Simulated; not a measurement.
**Charge state −1 of H_F in K2TiF6 (P-3m1)**

One charge state (−1) of a hydrogen on a lattice site in K2TiF6 (P-3m1), run in a cell of 54 host atoms with 1 F taken out and 1 H put in.

Main program and level: unnamed code; plane-wave PAW DFT, r2SCAN; relaxation and single points of a defect supercell at fixed charge in a uniform background.

**1. Set-up**

The cell holds 54 atoms: 12 K, 6 Ti, 35 F and 1 H. Its edges and angles: a = 9.874 Å, b = 9.874 Å, c = 9.207 Å, α = 90.0°, β = 90.0°, γ = 120.0°. It derives from K2TiF6 (space group P-3m1). Nearest the centre at fractional (0.667, 0.491, 0.387): H15 at 0.00 Å, Ti36 at 1.87 Å, F48 at 2.60 Å, F50 at 2.60 Å, F17 at 2.70 Å, F12 at 2.70 Å, K6 at 2.79 Å, K1 at 2.87 Å. The cell carries charge −1.

As a file:

```xyz
54
Lattice="8.5513 4.9371 0.0000 -8.5513 4.9371 0.0000 0.0000 0.0000 9.2067" Properties=species:S:1:pos:R:3 pbc="T T T"
K    -5.7009    3.2914    3.2236
K     0.0000    3.2914    3.2236
K     5.7009    3.2914    3.2236
K    -2.8504    1.6457    1.3797
K     2.8504    1.6457    1.3797
K     0.0000    6.5828    1.3797
Ti    0.0000    0.0000    0.0000
Ti   -2.8504    4.9371    0.0000
Ti    2.8504    4.9371    0.0000
F     1.3476    0.7780    3.5606
F    -1.5028    5.7151    3.5606
F     4.1980    5.7151    3.5606
F    -1.3476    0.7780    3.5606
F    -4.1980    5.7151    3.5606
H     1.5028    5.7151    3.5606
F    -2.8504    3.3810    3.5606
F     2.8504    3.3810    3.5606
F     0.0000    8.3181    3.5606
F     0.0000    1.5561    1.0428
F    -2.8504    6.4932    1.0428
F     2.8504    6.4932    1.0428
F    -4.1980    4.1590    1.0428
F     1.5028    4.1590    1.0428
F     7.2037    4.1590    1.0428
F    -7.2037    4.1590    1.0428
F    -1.5028    4.1590    1.0428
F     4.1980    4.1590    1.0428
K    -5.7009    3.2914    7.8269
K     0.0000    3.2914    7.8269
K     5.7009    3.2914    7.8269
K    -2.8504    1.6457    5.9831
K     2.8504    1.6457    5.9831
K     0.0000    6.5828    5.9831
Ti    0.0000    0.0000    4.6033
Ti   -2.8504    4.9371    4.6033
Ti    2.8504    4.9371    4.6033
F     1.3476    0.7780    8.1639
F    -1.5028    5.7151    8.1639
F     4.1980    5.7151    8.1639
F    -1.3476    0.7780    8.1639
F    -4.1980    5.7151    8.1639
F     1.5028    5.7151    8.1639
F    -2.8504    3.3810    8.1639
F     2.8504    3.3810    8.1639
F     0.0000    8.3181    8.1639
F     0.0000    1.5561    5.6461
F    -2.8504    6.4932    5.6461
F     2.8504    6.4932    5.6461
F    -4.1980    4.1590    5.6461
F     1.5028    4.1590    5.6461
F     7.2037    4.1590    5.6461
F    -7.2037    4.1590    5.6461
F    -1.5028    4.1590    5.6461
F     4.1980    4.1590    5.6461
```

Known beforehand: the electronic dielectric constant, (2.35, 2.35, 2.30), and the static one, (9.46, 9.46, 10.69), from a response run on this crystal (DFPT, PBEsol) at that run's own cell.

The cell's shortest repeat is 9.2 Å.

The total moment is held at 1 μB.

**2. Relaxation, r2SCAN**

Random displacements of about 0.05 Å break the site symmetry at the start, so that the relaxation can reach a distorted minimum if there is one. Forces are taken at the zone centre alone. The cell holds 1 electron more than the neutral one, with a uniform background that keeps it neutral on the whole. The electron count is odd, so at least one spin is unpaired; this run locks the moment at 1 μB.

Input file qm1_M1.relax_smeared/input.yaml:

```yaml
crystal:
  lattice:
    - [8.55128666, 4.93708766, 0.0]
    - [-8.55128666, 4.93708766, 0.0]
    - [0.0, 0.0, 4.60334459]
  atoms:
    - { symbol: K, position: [0.0, 0.66666667, 0.70027265] }
    - { symbol: K, position: [0.33333333, 0.33333333, 0.70027265] }
    - { symbol: K, position: [0.66666667, 0.0, 0.70027265] }
    - { symbol: K, position: [0.0, 0.33333333, 0.29972735] }
    - { symbol: K, position: [0.33333333, 0.0, 0.29972735] }
    - { symbol: K, position: [0.66666667, 0.66666667, 0.29972735] }
    - { symbol: Ti, position: [0.0, 0.0, 0.0] }
    - { symbol: Ti, position: [0.33333333, 0.66666667, 0.0] }
    - { symbol: Ti, position: [0.66666667, 0.33333333, 0.0] }
    - { symbol: F, position: [0.15759185, 0.0, 0.77347428] }
    - { symbol: F, position: [0.49092518, 0.66666667, 0.77347428] }
    - { symbol: F, position: [0.82425852, 0.33333333, 0.77347428] }
    - { symbol: F, position: [0.0, 0.15759185, 0.77347428] }
    - { symbol: F, position: [0.33333333, 0.82425852, 0.77347428] }
    - { symbol: F, position: [0.66666667, 0.49092518, 0.77347428] }
    - { symbol: F, position: [0.17574148, 0.50907482, 0.77347428] }
    - { symbol: F, position: [0.50907482, 0.17574148, 0.77347428] }
    - { symbol: F, position: [0.84240815, 0.84240815, 0.77347428] }
    - { symbol: F, position: [0.15759185, 0.15759185, 0.22652572] }
    - { symbol: F, position: [0.49092518, 0.82425852, 0.22652572] }
    - { symbol: F, position: [0.82425852, 0.49092518, 0.22652572] }
    - { symbol: F, position: [0.17574148, 0.66666667, 0.22652572] }
    - { symbol: F, position: [0.50907482, 0.33333333, 0.22652572] }
    - { symbol: F, position: [0.84240815, 0.0, 0.22652572] }
    - { symbol: F, position: [0.0, 0.84240815, 0.22652572] }
    - { symbol: F, position: [0.33333333, 0.50907482, 0.22652572] }
    - { symbol: F, position: [0.66666667, 0.17574148, 0.22652572] }
  supercell: [1, 1, 2]
  defects: [{ substitution: { at: 14, symbol: H } }]
total_charge: -1
basis:
  ecutwfc: 500
  xc_grid: 2
hamiltonian:
  xc: r2scan
kpoints:
  mp_grid: { grid: [1, 1, 1] }
magnetization:
  spin_polarized: true
  initial_magnetization: 1
  spin_locking: { lock_magnetization: hard }
scf:
  occupations: { method: fermi_dirac, width: 0.01 }
  max_iter: 100
output:
  forces: true
  charged_corrections: { epsilon: [2.35, 2.35, 2.3], static_epsilon: [9.46, 9.46, 10.69] }
relax:
  f_tol: 0.01
  max_steps: 80
  random_displacement: { amplitude: 0.05, seed: 6685 }
checkpoint:
  write: "../qm1_M1.relax_smeared.run"
  compress: false
  write_wavefunctions: true
  write_every: 100000
```

Command:

```
dft run input.yaml --threads 4 --pin off --max-ram 7536MiB --backend cpu --events-out ev --progress --plain --runs-dir out
```

Numbers of over 12 decimals in the logs are rounded to 6 here.

Output:

```text
[... repeated set-up lines and file paths are left out, and long positions are rounded to six places ...]
Warning: This run holds its total moment fixed (magnetization.spin_locking.lock_magnetization: hard) and mixes its density by anderson or broyden (scf.mixing.algorithm, typed or taken by auto). [...]
Engine: dft, x86_64-unknown-linux-gnu
Pseudopotentials: kind: paw
Pseudopotential: K, paw, valence charge 9, recommended cutoff 500 eV (meta_gga), K.paw
Pseudopotential: Ti, paw, valence charge 12, recommended cutoff 500 eV (meta_gga), Ti.paw
Pseudopotential: F, paw, valence charge 7, recommended cutoff 500 eV (meta_gga), F.paw
Pseudopotential: H, paw, valence charge 1, recommended cutoff 500 eV (meta_gga), H.paw
Functional definition: r2SCAN
  parameter k0 = 0.174
  parameter k1 = 0.065
  parameter a1 = 4.9479
  exchange = r2scan_x(k0 = k0, k1 = k1, a1 = a1)
  correlation = r2scan_c
Crystal: 54 atoms, lattice volume = 777.384 Å³
Basis set: ecut = 500 eV, 19725 PW (Γ), exchange–correlation on 150×150×144 points (8 copies of the dense FFT grid, shifted against one another)
Bands: 268, of which v1, the nominal top of the filled ones, is band 214 counted from 1 (213 counted from 0)
Symmetry: 1 space group operations
k-points: 1
Non-local potential: K, projectors of the file, l = 0: 3, l = 1: 2, l = 2: 2
Non-local potential: Ti, projectors of the file, l = 0: 3, l = 1: 2, l = 2: 3, l = 3: 1
Non-local potential: F, projectors of the file, l = 0: 2, l = 1: 2, l = 2: 1
Non-local potential: H, projectors of the file, l = 0: 2, l = 1: 1
PAW form: soft (Blöchl's): semilocal exchange-correlation on the pseudo side does not see the compensation charge
PAW frozen core: K, regenerated for the run's functional (the file was generated under x = pbe(κ = 0.804, μ = 0.219515), c = pbe(β = 0.066725))
PAW frozen core: Ti, regenerated for the run's functional (the file was generated under x = pbe(κ = 0.804, μ = 0.219515), c = pbe(β = 0.066725))
PAW frozen core: F, regenerated for the run's functional (the file was generated under x = pbe(κ = 0.804, μ = 0.219515), c = pbe(β = 0.066725))
PAW one-centre angular grid: K, 302 points (default); XC on 160 Gauss nodes
PAW one-centre angular grid: Ti, 590 points (default); XC on 160 Gauss nodes
PAW one-centre angular grid: F, 302 points (default); XC on 160 Gauss nodes
PAW one-centre angular grid: H, 302 points (default); XC on 160 Gauss nodes
Initial density: superposition of atomic densities (chi_scale 0.1, normalization cell, long waves kept (reshape's long-wave potential 0.31 eV rms))
Starting moments: Σ|m| = 1 μB on 54 of 54 sites
Initial wavefunctions: pseudopotential atomic-orbital guess
Functional: x = r2scan, c = r2scan; τ floored in thin density (d = 2e-4 eV/Å³)
SCF iter   1: F=—  HF=-61985.414865 eV  |F-HF|=—  |Δ(HF+E_count)|=         —  Δρ=6.22e-2 (↑6.22e-2 ↓5.85e-2)  dr2=1.16e2  dr2_τ=6.72e-1  dr2_m=3.86e-1  M=1.000 μB ∫|m|=1.083 μB  β_m=1.00  ethr=3.10e-3  ⟨swp⟩=5.0  Hψ=2106  notcnv=0  defer=56
preconditioner: auto → Kerker (q_TF=auto, 2.469 Å⁻¹)  [metal: Δε(μ)=0.021 eV  Ē_g=11.353 eV  σ=0.010 eV  W_gap=0.48  n_scr=198 (ndim 8)  ℏωp=22.5 eV  f_vac=0.000  D(μ)=38.34/eV (n_scr^D=356)]
spin=Collinear: Kerker preconditioning applied to the charge; magnetization (m = ρ↑ − ρ↓) channel mixes plain (no charge-response kernel on spin).
SCF iter   2: F=—  HF=-61962.336103 eV  |F-HF|=—  |Δ(HF+E_count)|=         —  Δρ=3.14e-2 (↑3.14e-2 ↓3.01e-2)  dr2=4.61e1  dr2_τ=3.51e-1  dr2_m=5.63e-2  M=1.000 μB ∫|m|=1.140 μB  β_m=1.00  ethr=3.10e-3  ⟨swp⟩=3.0  Hψ=1069  notcnv=0  defer=95
Mixer restart at iter 2: flushing history
SCF iter   3: F=—  HF=-61958.997797 eV  |F-HF|=—  |Δ(HF+E_count)|=    3.34e0  Δρ=1.74e-2 (↑1.74e-2 ↓1.71e-2)  dr2=2.04e1  dr2_τ=8.30e-2  dr2_m=3.17e-3  M=1.000 μB ∫|m|=1.126 μB  β_m=1.00  ethr=3.10e-3  ⟨swp⟩=3.5  Hψ=1060  notcnv=0  defer=88  κ⁻¹=1.0e0(r=1)
SCF iter   4: F=—  HF=-61965.243072 eV  |F-HF|=—  |Δ(HF+E_count)|=    6.25e0  Δρ=1.10e-2 (↑1.10e-2 ↓1.07e-2)  dr2=5.79e0  dr2_τ=3.11e-2  dr2_m=6.07e-2  M=1.000 μB ∫|m|=1.111 μB  β_m=1.00  ethr=3.10e-3  ⟨swp⟩=2.5  Hψ=929  notcnv=0  defer=91  κ⁻¹=3.6e-2(r=2)
SCF iter   5: F=—  HF=-61969.593316 eV  |F-HF|=—  |Δ(HF+E_count)|=    4.35e0  Δρ=9.49e-3 (↑9.49e-3 ↓5.85e-3)  dr2=2.61e0  dr2_τ=1.57e-2  dr2_m=4.64e-2  M=1.000 μB ∫|m|=1.230 μB  β_m=1.00  ethr=1.36e-3  ⟨swp⟩=3.0  Hψ=1083  notcnv=0  defer=80  κ⁻¹=3.0e-3(r=3)
SCF iter   6: F=—  HF=-61969.813616 eV  |F-HF|=—  |Δ(HF+E_count)|=   2.20e-1  Δρ=4.75e-3 (↑4.38e-3 ↓4.75e-3)  dr2=1.19e0  dr2_τ=5.86e-3  dr2_m=2.67e-3  M=1.000 μB ∫|m|=1.176 μB  β_m=1.00  ethr=6.10e-4  ⟨swp⟩=3.0  Hψ=1072  notcnv=0  defer=77  κ⁻¹=2.6e-3(r=4)
SCF iter   7: F=—  HF=-61970.183586 eV  |F-HF|=—  |Δ(HF+E_count)|=         —  Δρ=4.00e-3 (↑4.00e-3 ↓2.68e-3)  dr2=2.77e-1  dr2_τ=4.46e-3  dr2_m=2.56e-2  M=1.000 μB ∫|m|=1.128 μB  β_m=1.00  ethr=2.78e-4  ⟨swp⟩=5.0  Hψ=1016  notcnv=0  defer=77  κ⁻¹=2.6e-3(r=4)
SCF iter   8: F=—  HF=-61970.213466 eV  |F-HF|=—  |Δ(HF+E_count)|=   2.99e-2  Δρ=2.83e-3 (↑2.83e-3 ↓2.02e-3)  dr2=1.86e-1  dr2_τ=2.12e-3  dr2_m=6.58e-3  M=1.000 μB ∫|m|=1.116 μB  β_m=1.00  ethr=6.50e-5  ⟨swp⟩=3.0  Hψ=1078  notcnv=0  defer=83  κ⁻¹=2.2e-3(r=5)
SCF iter   9: F=—  HF=-61970.221614 eV  |F-HF|=—  |Δ(HF+E_count)|=   8.15e-3  Δρ=1.92e-3 (↑1.92e-3 ↓1.53e-3)  dr2=8.38e-2  dr2_τ=1.14e-3  dr2_m=4.84e-3  M=1.000 μB ∫|m|=1.118 μB  β_m=1.00  ethr=4.36e-5  ⟨swp⟩=3.0  Hψ=1002  notcnv=0  defer=83  κ⁻¹=9.8e-4(r=6)
SCF iter  10: F=—  HF=-61970.231611 eV  |F-HF|=—  |Δ(HF+E_count)|=   1.00e-2  Δρ=2.03e-3 (↑2.03e-3 ↓9.92e-4)  dr2=6.11e-2  dr2_τ=9.14e-4  dr2_m=5.51e-3  M=1.000 μB ∫|m|=1.123 μB  β_m=1.00  ethr=1.96e-5  ⟨swp⟩=3.0  Hψ=991  notcnv=0  defer=83  κ⁻¹=1.7e-4(r=7)
SCF iter  11: F=—  HF=-61970.239993 eV  |F-HF|=—  |Δ(HF+E_count)|=   8.38e-3  Δρ=7.90e-4 (↑7.77e-4 ↓7.90e-4)  dr2=1.49e-2  dr2_τ=2.70e-4  dr2_m=4.80e-4  M=1.000 μB ∫|m|=1.121 μB  β_m=1.00  ethr=1.43e-5  ⟨swp⟩=3.0  Hψ=999  notcnv=0  defer=83  κ⁻¹=1.1e-4(r=8)
SCF iter  12: F=—  HF=-61970.250305 eV  |F-HF|=—  |Δ(HF+E_count)|=   1.03e-2  Δρ=5.70e-4 (↑5.70e-4 ↓3.71e-4)  dr2=5.45e-3  dr2_τ=7.76e-5  dr2_m=3.37e-4  M=1.000 μB ∫|m|=1.122 μB  β_m=1.00  ethr=3.49e-6  ⟨swp⟩=2.5  Hψ=1065  notcnv=0  defer=81  κ⁻¹=1.4e-4(r=8)
SCF iter  13: F=—  HF=-61970.252891 eV  |F-HF|=—  |Δ(HF+E_count)|=   2.59e-3  Δρ=5.54e-4 (↑5.54e-4 ↓2.81e-4)  dr2=3.42e-3  dr2_τ=6.29e-5  dr2_m=4.12e-4  M=1.000 μB ∫|m|=1.122 μB  β_m=1.00  ethr=1.28e-6  ⟨swp⟩=2.5  Hψ=985  notcnv=0  defer=81  κ⁻¹=1.4e-4(r=8)
[...]
SCF iter  16: F=—  HF=-61971.125116 eV  |F-HF|=—  |Δ(HF+E_count)|=   5.02e-9  Δρ=3.01e-6 (↑3.01e-6 ↓3.16e-7)  dr2=1.42e-7  dr2_τ=1.43e-9  dr2_m=1.45e-8  M=1.000 μB ∫|m|=1.116 μB  β_m=1.00  ethr=1.00e-12  ⟨swp⟩=2.0  Hψ=773  notcnv=0  defer=79  κ⁻¹=6.9e-5(r=8)
SCF iter  17: F=—  HF=-61971.125116 eV  |F-HF|=—  |Δ(HF+E_count)|=  8.00e-10  Δρ=2.75e-6 (↑2.75e-6 ↓1.71e-7)  dr2=1.12e-7  dr2_τ=1.24e-9  dr2_m=1.32e-8  M=1.000 μB ∫|m|=1.116 μB  β_m=1.00  ethr=1.00e-12  ⟨swp⟩=2.0  Hψ=962  notcnv=0  defer=79  κ⁻¹=1.3e-4(r=8)
SCF iter  18: F=—  HF=-61971.125116 eV  |F-HF|=—  |Δ(HF+E_count)|=  2.91e-10  Δρ=2.51e-6 (↑2.51e-6 ↓1.19e-7)  dr2=9.94e-8  dr2_τ=1.03e-9  dr2_m=1.07e-8  M=1.000 μB ∫|m|=1.116 μB  β_m=1.00  ethr=1.00e-12  ⟨swp⟩=2.0  Hψ=971  notcnv=0  κ⁻¹=2.3e-4(r=8)
SCF iter  19: F=—  HF=-61971.125116 eV  |F-HF|=—  |Δ(HF+E_count)|=  5.24e-10  Δρ=1.10e-6 (↑1.10e-6 ↓1.11e-7)  dr2=2.06e-8  dr2_τ=2.00e-10  dr2_m=1.99e-9  M=1.000 μB ∫|m|=1.116 μB  β_m=1.00  ethr=1.00e-12  ⟨swp⟩=2.0  Hψ=889  notcnv=0  κ⁻¹=7.4e-4(r=8)
SCF iter  20: F=—  HF=-61971.125116 eV  |F-HF|=—  |Δ(HF+E_count)|=  1.60e-10  Δρ=8.20e-7 (↑8.20e-7 ↓9.49e-8)  dr2=1.09e-8  dr2_τ=1.11e-10  dr2_m=1.10e-9  M=1.000 μB ∫|m|=1.116 μB  β_m=1.00  ethr=1.00e-12  ⟨swp⟩=2.0  Hψ=776  notcnv=0  κ⁻¹=1.0e-3(r=8)
SCF iter  21: F=—  HF=-61971.125116 eV  |F-HF|=—  |Δ(HF+E_count)|=  5.82e-11  Δρ=7.67e-7 (↑7.67e-7 ↓5.99e-8)  dr2=9.23e-9  dr2_τ=9.63e-11  dr2_m=9.82e-10  M=1.000 μB ∫|m|=1.116 μB  β_m=1.00  ethr=1.00e-12  ⟨swp⟩=2.0  Hψ=757  notcnv=0  κ⁻¹=2.5e-3(r=8)
SCF iter  22: F=-61971.125116 eV  HF=-61971.125116 eV  |F-HF|=3.19e-9  |Δ(HF+E_count)|=  8.73e-11  Δρ=4.92e-7 (↑4.92e-7 ↓4.37e-8)  dr2=3.88e-9  dr2_τ=3.91e-11  dr2_m=3.96e-10  M=1.000 μB ∫|m|=1.116 μB  ethr=1.00e-12  ⟨swp⟩=2.0  Hψ=743  notcnv=0
SCF 7 converged in 22 iterations: F = -61971.125116 eV  dr2 = 3.88e-9
relax step   7: F+E_penalty+E_count = -61971.12511607 eV  Δ(F+E_penalty+E_count) = -1.592e-4 eV  max|allowed force component| = 4.063e-3 eV/Å  Δτ_max = 0.0044 Å  (22 SCF iters, accepted)
NSCF: frozen V_eff on 1 k-points
the band table was solved once a step of the walk had ended and its energy, with any forces and stress, was formed, with the checks that follow a solve (2057 applications of the Hamiltonian). They found nothing against the state; [...]
iter 1 solved again at ethr=1.00e-12 eV; its pass at ethr=3.10e-3 eV (dr2=4.87e-11 eV) is discarded
SCF iter   1: F=—  HF=-61971.125116 eV  |F-HF|=—  |Δ(HF+E_count)|=         —  Δρ=4.19e-8 (↑4.19e-8 ↓3.13e-8)  dr2=2.77e-11  dr2_τ=5.03e-13  dr2_m=8.28e-13  M=1.000 μB ∫|m|=1.116 μB  β_m=1.00  ethr=1.00e-12  ⟨swp⟩=2.0  Hψ=1902  notcnv=0
SCF iter   2: F=-61971.125116 eV  HF=-61971.125116 eV  |F-HF|=2.07e-9  |Δ(HF+E_count)|=  7.28e-11  Δρ=3.90e-7 (↑3.90e-7 ↓3.44e-8)  dr2=2.49e-9  dr2_τ=2.42e-11  dr2_m=2.47e-10  M=1.000 μB ∫|m|=1.116 μB  ethr=1.00e-12  ⟨swp⟩=1.0  Hψ=1080  notcnv=0
SCF 8 converged in 2 iterations: F = -61971.125116 eV  dr2 = 2.49e-9
NSCF: frozen V_eff on 1 k-points
the band table was solved once a step of the walk had ended and its energy, with any forces and stress, was formed, with the checks that follow a solve (1637 applications of the Hamiltonian). They found nothing against the state; [...]
SCF converged after 2 iterations
Stability not checked: this state was not tested for a lower state beside it, because the mixer in use, unlike msr1, does not test its closes by its own steps (another_mixer; see scf.mixing.algorithm and scf.lower_state_search)
Magnetization: 1.0000 μB (214.0000 up, 213.0000 down)
Absolute magnetization: 1.1133 μB (∫|ρ↑−ρ↓|, with the PAW one-centre terms)
Spin contamination: 0.0034 ħ² per cell (⟨S²⟩ above its minimum at these occupations)
Per-site moments (μB) at R_I (Å): [(7.643733689411533e-5, 1.135617), (7.646792138401945e-5, 1.135663), (8.218791644113152e-5, 1.144118), [... 51 left out ...]
Free energy (F): -61971.125116 eV
Harris-Foulkes:  -61971.125116 eV  (|F-HF|=2.07e-9)
Internal energy: -61971.118230 eV  (E = F + TS)
E sigma→0 (E₀):  -61971.121673 eV
Entropy (-TS):   -0.006887 eV (-0.128 meV/atom)
Fermi energy:    6.582607 (↑ 6.582607, ↓ 4.994506) eV
--- Per-component energies (eV) ---
  E_band       = -4344.726093
  E_kinetic    = 11996.051304
  E_local      = -35728.927631  (includes V_loc(G=0)·N_el)
  E_nonlocal   = 2705.489891
  E_hartree    = 13559.408866
  E_xc         = -4974.770291
  E_vxc        = -7154.464836  (∫ρ·V_xc dr)
  E_paw        = -22879.417732  (= ΣΔE_a)
  E_vpaw       = -3775.425381  (= ΣTr[D̂ρ^β])
  E_aug_tail   = 0.035809  (compensation charges beyond the density's cutoff)
  E_vtau       = 493.696993  (kinetic-family band-sum trace: ∫τ·v_τ [+ j·A + Jᵃ·Aᵃ] dr)
  E_ewald      = -26644.014778
  E_core_change = -4.973667  (= ΣΔE_core)
  E_smearing   = -0.006887  (= −TS)
  E_closure    = 0.000000  (closes the sum)
  E_deformation_potential = -13.277136  (in the stress; not in F)
  Σ components = -61971.125116   (vs F -61971.125116, Δ=0.00e0)
--- Forces (eV/Å), atoms counted from 1 ---
  atom   1  K     -0.00033016    -0.00109483     0.00065752
  atom   2  K      0.00076442     0.00052308     0.00092581
  [... 3 atoms left out ...]
  atom   6  K      0.00035103    -0.00023443    -0.00003615
  [... 5 atoms left out ...]
  atom  12  F     -0.00068142     0.00007882    -0.00111674
  [... 2 atoms left out ...]
  atom  15  H      0.00073084     0.00027830    -0.00306462
  [... 1 atom left out ...]
  atom  17  F     -0.00041858     0.00019849    -0.00061630
  [... 3 atoms left out ...]
  atom  21  F      0.00034556    -0.00119250    -0.00026852
  [... 14 atoms left out ...]
  atom  36  Ti    -0.00009386    -0.00022309     0.00406196
  [... 11 atoms left out ...]
  atom  48  F     -0.00051080    -0.00015295     0.00077279
  [... 1 atom left out ...]
  atom  50  F      0.00013728     0.00100339     0.00023045
  [... 4 atoms left out ...]
  max |Σ_I F_I| component: 4.38e-3 eV/Å
--- Charged-cell corrections in eV (Makov–Payne, q = -1.000 e, ε = [9.460, 9.460, 10.690]) ---
  F (periodic)     = -61971.125116  (uncorrected; the corrections below are reported, never added to it)
  E_corr1          = +0.227093  (monopole, q²α_M/2ε̄L, of the cell on which ε is isotropic)
  F Makov-Payne    = -61970.898023  (F + E_corr1; no measured alignment; for a localised charge, not one spread in a band: unchecked)
  no potential alignment in this run, which stands beside a crystal: run the host's input off dft write-host-input, and read the two finished runs by dft place-levels (neither reads a slab, a wire or a sheet, whose cell leaves a vacuum)
--- Band table (eV) ---
  k-point 0 ↑: bands = ["-55.8671", "-55.8503", "-55.8502", "-55.8258", [... 260 left out ...] "13.4929", "13.4958", "13.5232", "13.7293"]
  k-point 0 ↓: bands = ["-55.7514", "-55.6159", "-55.5909", "-55.5907", [... 260 left out ...] "13.4974", "13.4986", "13.5250", "13.7331"]
--- Relaxed structure (7 steps of the walk, 6 accepted, 0 SCFs on fresh bases) ---
  F+E_penalty+E_count = -61971.12511607 eV   max|allowed force component| = 4.063e-3 eV/Å
  atoms:
    - { symbol: K, position: [0.004095, 0.668347, 0.350041] }
    - { symbol: K, position: [0.330502, 0.331522, 0.350022] }
    [... 3 atoms left out ...]
    - { symbol: K, position: [0.667316, 0.668973, 0.145958] }
    [... 5 atoms left out ...]
    - { symbol: F, position: [0.825483, 0.336749, 0.386377] }
    [... 2 atoms left out ...]
    - { symbol: H, position: [0.667158, 0.479376, 0.389741] }
    [... 1 atom left out ...]
    - { symbol: F, position: [0.509205, 0.178489, 0.386331] }
    [... 3 atoms left out ...]
    - { symbol: F, position: [0.826112, 0.494236, 0.113774] }
    [... 14 atoms left out ...]
    - { symbol: Ti, position: [0.667287, 0.332773, 0.501593] }
    [... 11 atoms left out ...]
    - { symbol: F, position: [0.823417, 0.495617, 0.610182] }
    [... 1 atom left out ...]
    - { symbol: F, position: [0.511045, 0.339257, 0.610216] }
    [... 4 atoms left out ...]
```

Elapsed: 9.8 min, on 4 threads of Intel Xeon Platinum 8259CL at 2.50GHz (Skylake/Cascade Lake), shared host; peak memory 2.4 GiB; 37 min of CPU time.

Relaxation path:

| step | energy less that of the first step (eV) | largest force component (eV/Å) |
| --- | --- | --- |
| 1 | 0.0000 | 2.1477 |
| 2 | -0.5125 | 0.9425 |
| 3 | -0.8404 | 0.1247 |
| 4 | -0.8565 | 0.0386 |
| 5 | -0.8554 | 0.0315 |
| 6 | -0.8581 | 0.0124 |
| 7 | -0.8582 | 0.0041 |

Relaxation step 5 was tried and not accepted.

The atoms that moved most (Å, from the sites as typed, ahead of the random displacement, the mean shift of all atoms taken out):

| atom | dx | dy | dz | length |
| --- | --- | --- | --- | --- |
| H15 | 0.098 | -0.058 | 0.025 | 0.117 |
| F54 | 0.053 | -0.030 | 0.013 | 0.063 |
| F48 | -0.052 | 0.016 | -0.031 | 0.063 |
| F50 | -0.039 | 0.036 | -0.031 | 0.061 |
| K6 | -0.019 | 0.011 | -0.039 | 0.044 |
| F18 | 0.026 | -0.035 | 0.007 | 0.044 |
| F11 | 0.042 | -0.004 | 0.006 | 0.043 |
| K33 | -0.022 | 0.012 | 0.024 | 0.035 |

The largest force component ends at 0.0041 eV/Å, within the tolerance of 0.01 eV/Å. The energy fell by 0.86 eV, counted from the randomly displaced start.

Neighbours of H15 at the end:

| atom | distance (Å) |
| --- | --- |
| Ti36 | 1.777 |
| F48 | 2.506 |
| F50 | 2.506 |
| F17 | 2.574 |
| F12 | 2.575 |
| K2 | 2.909 |
| K1 | 2.911 |
| K6 | 2.922 |
| F23 | 2.950 |
| F21 | 2.951 |

[end of part 1 of 2]

[Logs are printed without paths, hosts, clocks, repeated set-up lines and the standing remarks that a program may print on its own settings, such as how far it seeks lower states.]

[Hosts, paths, dates, database ids (printed as entryN), source tags and the programs' standing remarks are cut or masked in the printed files.]

[A defect's name tells the site on which it was built; relaxed atoms can leave that site.]

[For some hosts the program warned that the k-mesh of the response run may be too coarse for force constants and the static dielectric constant; such warnings are not shown here.]
